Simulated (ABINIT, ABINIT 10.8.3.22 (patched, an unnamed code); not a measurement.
## A GW chain in ABINIT: AlP (F-43m)

Wanted: ground state, empty states, screening and self-energy for AlP (F-43m).

Main program and level: ABINIT 10.8.3.22 (patched build); PBE and many-body steps on it, plane waves.

The database entry behind the starting cell differs from later determinations by our own check (0.1 to 0.3 % short, probably kX units), so it need not match the best structure at ambient conditions.

**1. The starting structure**

The structure is cubic, space group F-43m (No. 216). Conventional cell: a = 5.451 Å, b = 5.451 Å, c = 5.451 Å, α = 90.00°, β = 90.00°, γ = 90.00°. Nearest to Al lie 4 P at 2.36 Å. P has 4 Al at 2.36 Å nearest. Farther neighbours are not listed.

The cell and positions come from the Crystallography Open Database and are kept as given unless a step says otherwise.

**2. Ground state**

This step: ABINIT 10.8.3.22 (patched build); DFT, PBE, plane waves, norm-conserving pseudopotentials.

The ground-state density comes first.

Input file run.abi:

```
acell 3*1.0 Angstrom
rprim 
  -0.000000000000 2.725500000000 2.725500000000
  2.725500000000 -0.000000000000 2.725500000000
  2.725500000000 2.725500000000 -0.000000000000
ntypat 2
znucl 13 15
natom 2
typat 1 2
xred 
  0.000000000000 0.000000000000 0.000000000000
  0.250000000000 0.250000000000 0.250000000000
pp_dirpath "pseudos"
pseudos "Al.upf, P.upf"
ecut 18
ngkpt 6 6 6
nshiftk 1
shiftk 0 0 0
kptopt 1
chksymbreak 0
nband 9
occopt 1
tolvrs 1e-10
nstep 60
prtwf 0
optforces 0
optstress 0
indata_prefix "in"
outdata_prefix "out"
tmpdata_prefix "tmp"
```

Run with:

```
abinit run.abi > log
```

Numbers of over 12 decimals in the logs are rounded to 6 here.

The log of the run:

```text
.Version 10.8.3.22 of ABINIT. v10.8.2 released Aug 2026.

 Symmetries : space group F-4 3 m (#216); Bravais cF (face-center cubic)
================================================================================
 Values of the parameters that define the memory need of the present run
     intxc =       0    ionmov =       0      iscf =       7    lmnmax =       6
     lnmax =       6     mgfft =      30  mpssoang =       3    mqgrid =    3001
     natom =       2  nloc_mem =       1    nspden =       1   nspinor =       1
    nsppol =       1      nsym =      24    n1xccc =    2501    ntypat =       2
    occopt =       1   xclevel =       2
-    mband =           9        mffmem =           1         mkmem =          16
       mpw =        1018          nfft =       27000          nkpt =          16
================================================================================
  Rough estimation (10% accuracy) of disk space for files :
================================================================================

--------------------------------------------------------------------------------
------------- Echo of variables that govern the present computation ------------
--------------------------------------------------------------------------------
 -outvars: echo values of preprocessed input variables --------
            acell      1.8897261259E+00  1.8897261259E+00  1.8897261259E+00 Bohr

      chksymbreak           0
             ecut      1.80000000E+01 Hartree
-          fftalg         112

              ixc     -101130
              kpt      0.00000000E+00  0.00000000E+00  0.00000000E+00
                       1.66666667E-01  0.00000000E+00  0.00000000E+00
                       3.33333333E-01  0.00000000E+00  0.00000000E+00
                       5.00000000E-01  0.00000000E+00  0.00000000E+00
                       1.66666667E-01  1.66666667E-01  0.00000000E+00
                       3.33333333E-01  1.66666667E-01  0.00000000E+00
                       5.00000000E-01  1.66666667E-01  0.00000000E+00
                      -3.33333333E-01  1.66666667E-01  0.00000000E+00
                      -1.66666667E-01  1.66666667E-01  0.00000000E+00
   [... 5 further rows ...]
                      -3.33333333E-01  3.33333333E-01  1.66666667E-01
                      -3.33333333E-01  5.00000000E-01  1.66666667E-01
         kptrlatt        6    0    0      0    6    0      0    0    6
          kptrlen      4.37030052E+01
P           mkmem          16
            natom           2
            nband           9
            ngfft          30      30      30
             nkpt          16
            nstep          60
             nsym          24
           ntypat           2
              occ      2.000000  2.000000  2.000000  2.000000  0.000000  0.000000
[...]
optforces           0
        optstress           0
            prtwf           0
            rprim     -0.0000000000E+00  2.7255000000E+00  2.7255000000E+00
[...]
spgroup         216

           tolvrs      1.00000000E-10

             xred      0.0000000000E+00  0.0000000000E+00  0.0000000000E+00
[...]
znucl       13.00000   15.00000

================================================================================

 chkinp: Checking input parameters for consistency.

================================================================================
== DATASET  1 ==================================================================
-   mpi_nproc: 1, omp_nthreads: -1 (-1 if OMP is not activated)

--- !DatasetInfo
iteration_state: {dtset: 1, }
dimensions: {natom: 2, nkpt: 16, mband: 9, nsppol: 1, nspinor: 1, nspden: 1, mpw: 1018, }
cutoff_energies: {ecut:  18.0, pawecutdg:  -1.0, }
electrons: {nelect:   8.00000000E+00, charge:   0.00000000E+00, occopt:   1.00000000E+00, tsmear:   1.00000000E-02, }

 Real(R)+Recip(G) space primitive vectors, cartesian coordinates (Bohr,Bohr^-1):
 R(1)=  0.0000000  5.1504486  5.1504486  G(1)= -0.0970789  0.0970789  0.0970789
 R(2)=  5.1504486  0.0000000  5.1504486  G(2)=  0.0970789 -0.0970789  0.0970789
 R(3)=  5.1504486  5.1504486  0.0000000  G(3)=  0.0970789  0.0970789 -0.0970789
 Unit cell volume ucvol=  2.7325314E+02 bohr^3
 Angles (23,13,12)=  6.00000000E+01  6.00000000E+01  6.00000000E+01 degrees

 getcut: wavevector=  0.0000  0.0000  0.0000  ngfft=  30  30  30
         ecut(hartree)=     18.000   => boxcut(ratio)=   2.15895

--- Pseudopotential description ------------------------------------------------
- Al Generated using ONCVPSP code by D. R. Hamann
- 13.00000   3.00000  171031                  znucl, zion, pspdat
12 -101130 2 -1 1876                          pspcod,pspxc,lmax,lloc,mmax
     nproj     2     2     2
  pspatm : epsatm=    4.08140545
         --- l  ekb(1:nproj) -->
[...]
pspatm: atomic psp has been read  and splines computed

- P Generated using ONCVPSP code by D. R. Hamann
- 15.00000   5.00000  171031                  znucl, zion, pspdat
12 -101130 2 -1 1298                          pspcod,pspxc,lmax,lloc,mmax
     nproj     2     2     2
  pspatm : epsatm=    8.05910421
         --- l  ekb(1:nproj) -->
[...]
2   -3.154982   -0.827415
 pspatm: atomic psp has been read  and splines computed

   9.71240773E+01                                ecore*ucvol(ha*bohr**3)
--------------------------------------------------------------------------------

_setup2: Arith. and geom. avg. npw (full set) are     998.069     998.024

================================================================================

--- !BeginCycle
iteration_state: {dtset: 1, }
solver: {iscf: 7, nstep: 60, nline: 4, wfoptalg: 0, }
tolerances: {tolvrs: 1.00E-10, }

     iter   Etot(hartree)      deltaE(h)  residm     vres2
 ETOT  1  -9.271679    -9.272E+00 3.881E-02 3.343E+01
 ETOT  2  -9.287571    -1.589E-02 9.915E-04 1.621E+00
 ETOT  3  -9.288072    -5.006E-04 4.627E-04 1.431E-02
 ETOT  4  -9.288074    -2.080E-06 2.380E-04 1.172E-03
 ETOT  5  -9.288074    -1.223E-07 1.187E-04 5.001E-05
 ETOT  6  -9.288074    -4.239E-09 7.577E-05 2.240E-07
 ETOT  7  -9.288074    -1.671E-11 4.397E-05 2.042E-09
 ETOT  8  -9.288074    -8.527E-14 2.782E-05 6.756E-11

 At SCF step    8       vres2   =  6.76E-11 < tolvrs=  1.00E-10 =>converged.

--- !ResultsGS
iteration_state: {dtset: 1, }
comment   : Summary of ground state results
lattice_vectors:
- [ -0.0000000,   5.1504486,   5.1504486, ]
- [  5.1504486,  -0.0000000,   5.1504486, ]
- [  5.1504486,   5.1504486,  -0.0000000, ]
lattice_lengths: [   7.28383,    7.28383,    7.28383, ]
lattice_angles: [ 60.000,  60.000,  60.000, ] # degrees, (23, 13, 12)
lattice_volume:   2.7325314E+02
convergence: {deltae: -8.527E-14, res2:  6.756E-11, residm:  2.782E-05, diffor:  0.000E+00, }
etotal    :  -9.28807401E+00
entropy   :   0.00000000E+00
fermie    :   1.42408811E-01
cartesian_stress_tensor: null
pressure_GPa: null
xred      :
- [  0.0000E+00,   0.0000E+00,   0.0000E+00, Al]
- [  2.5000E-01,   2.5000E-01,   2.5000E-01,  P]
cartesian_forces: null
force_length_stats: {min: null, max: null, mean: null, }

 Integrated electronic density in atomic spheres:
 ------------------------------------------------
 Atom  Sphere_radius  Integrated_density
    1        2.00000          0.91813599
    2        2.00000          2.85480470
================================================================================

 ----iterations are completed or convergence reached----

 Mean square residual over all n,k,spin=   31.492E-08; max=  27.815E-06
 reduced coordinates (array xred) for    2 atoms
       0.000000000000      0.000000000000      0.000000000000
       0.250000000000      0.250000000000      0.250000000000
 rms dE/dt=  0.0000E+00; max dE/dt=  0.0000E+00; dE/dt below (all hartree)
    1       0.000000000000      0.000000000000      0.000000000000
    2       0.000000000000      0.000000000000      0.000000000000

 cartesian coordinates (angstrom) at end:
    1      0.000000     0.000000     0.000000
    2      1.362750     1.362750     1.362750
 length scales=  1.889726125908  1.889726125908  1.889726125908 bohr
              =  1.000000000000  1.000000000000  1.000000000000 angstroms
 prteigrs : about to open file out_EIG
 Fermi (or HOMO) energy (hartree) =   0.14241   Average Vxc (hartree)=  -0.33362
 Eigenvalues (hartree) for nkpt=  16  k points:
 kpt#   1, nband=  9, wtk=  0.00463, kpt=  0.0000  0.0000  0.0000 (reduced coord)
  -0.28161    0.14241    0.14241    0.14241    0.26461    0.31015    0.31015    0.31015
   0.46655
 prteigrs : prtvol=0 or 1, do not print more k-points.

--- !EnergyTerms
iteration_state     : {dtset: 1, }
comment             : Components of total free energy in Hartree
kinetic             :  3.40239808233159E+00
hartree             :  9.20108681605151E-01
xc                  : -3.15384242951164E+00
Ewald energy        : -8.73435525365249E+00
psp_core            :  3.55436275216982E-01
local_psp           : -3.48632771492101E+00
non_local_psp       :  1.40850834628930E+00
total_energy        : -9.28807401264212E+00
total_energy_eV     : -2.52741369439263E+02
band_energy         : -1.71170879024170E-01

== END DATASET(S) ==============================================================
================================================================================

 -outvars: echo values of variables after computation  --------
           etotal     -9.2880740126E+00
            nband           9
             nkpt          16
          spgroup         216
 [... the other variables as echoed above ...]

 Calculation completed.
```

The job ended after 4 s (1 MPI rank of Arm Neoverse V2, shared host; peak memory 0.06 GiB).

This step gave:

* total energy: -252.7414 eV
* gap: 1.564 eV
* k of the valence top: 0, 0, 0
* k of the conduction bottom: 0.5, 0.5, 0
* least direct gap: 3.325 eV

The gap is indirect, with the least direct gap 1.76 eV higher.

(Continued in part 2 of 3.)

[Paths, hosts, dates, memory and timing lines, banners, echoed tables and standing remarks are left out of the program output.]

[Logs are printed without paths, hosts, clocks, repeated set-up lines and the standing remarks that a program may print on its own settings, such as how far it seeks lower states.]

[Runs of the session that timed out or met a known fault of the program may be left out.]

[Hosts, paths, dates, database ids (printed as entryN), source tags and the programs' standing remarks are cut or masked in the printed files.]

[G0W0 gaps are taken among the corrected bands and points alone; a level outside them can change the order at an edge.]

[Where the unnamed code stands beside ABINIT at settings called matched, ABINIT's density can come from a denser mesh and the files from another edition; pairs whose starting gaps differed by over 0.03 eV were left out, so agreement reads better than it is.]
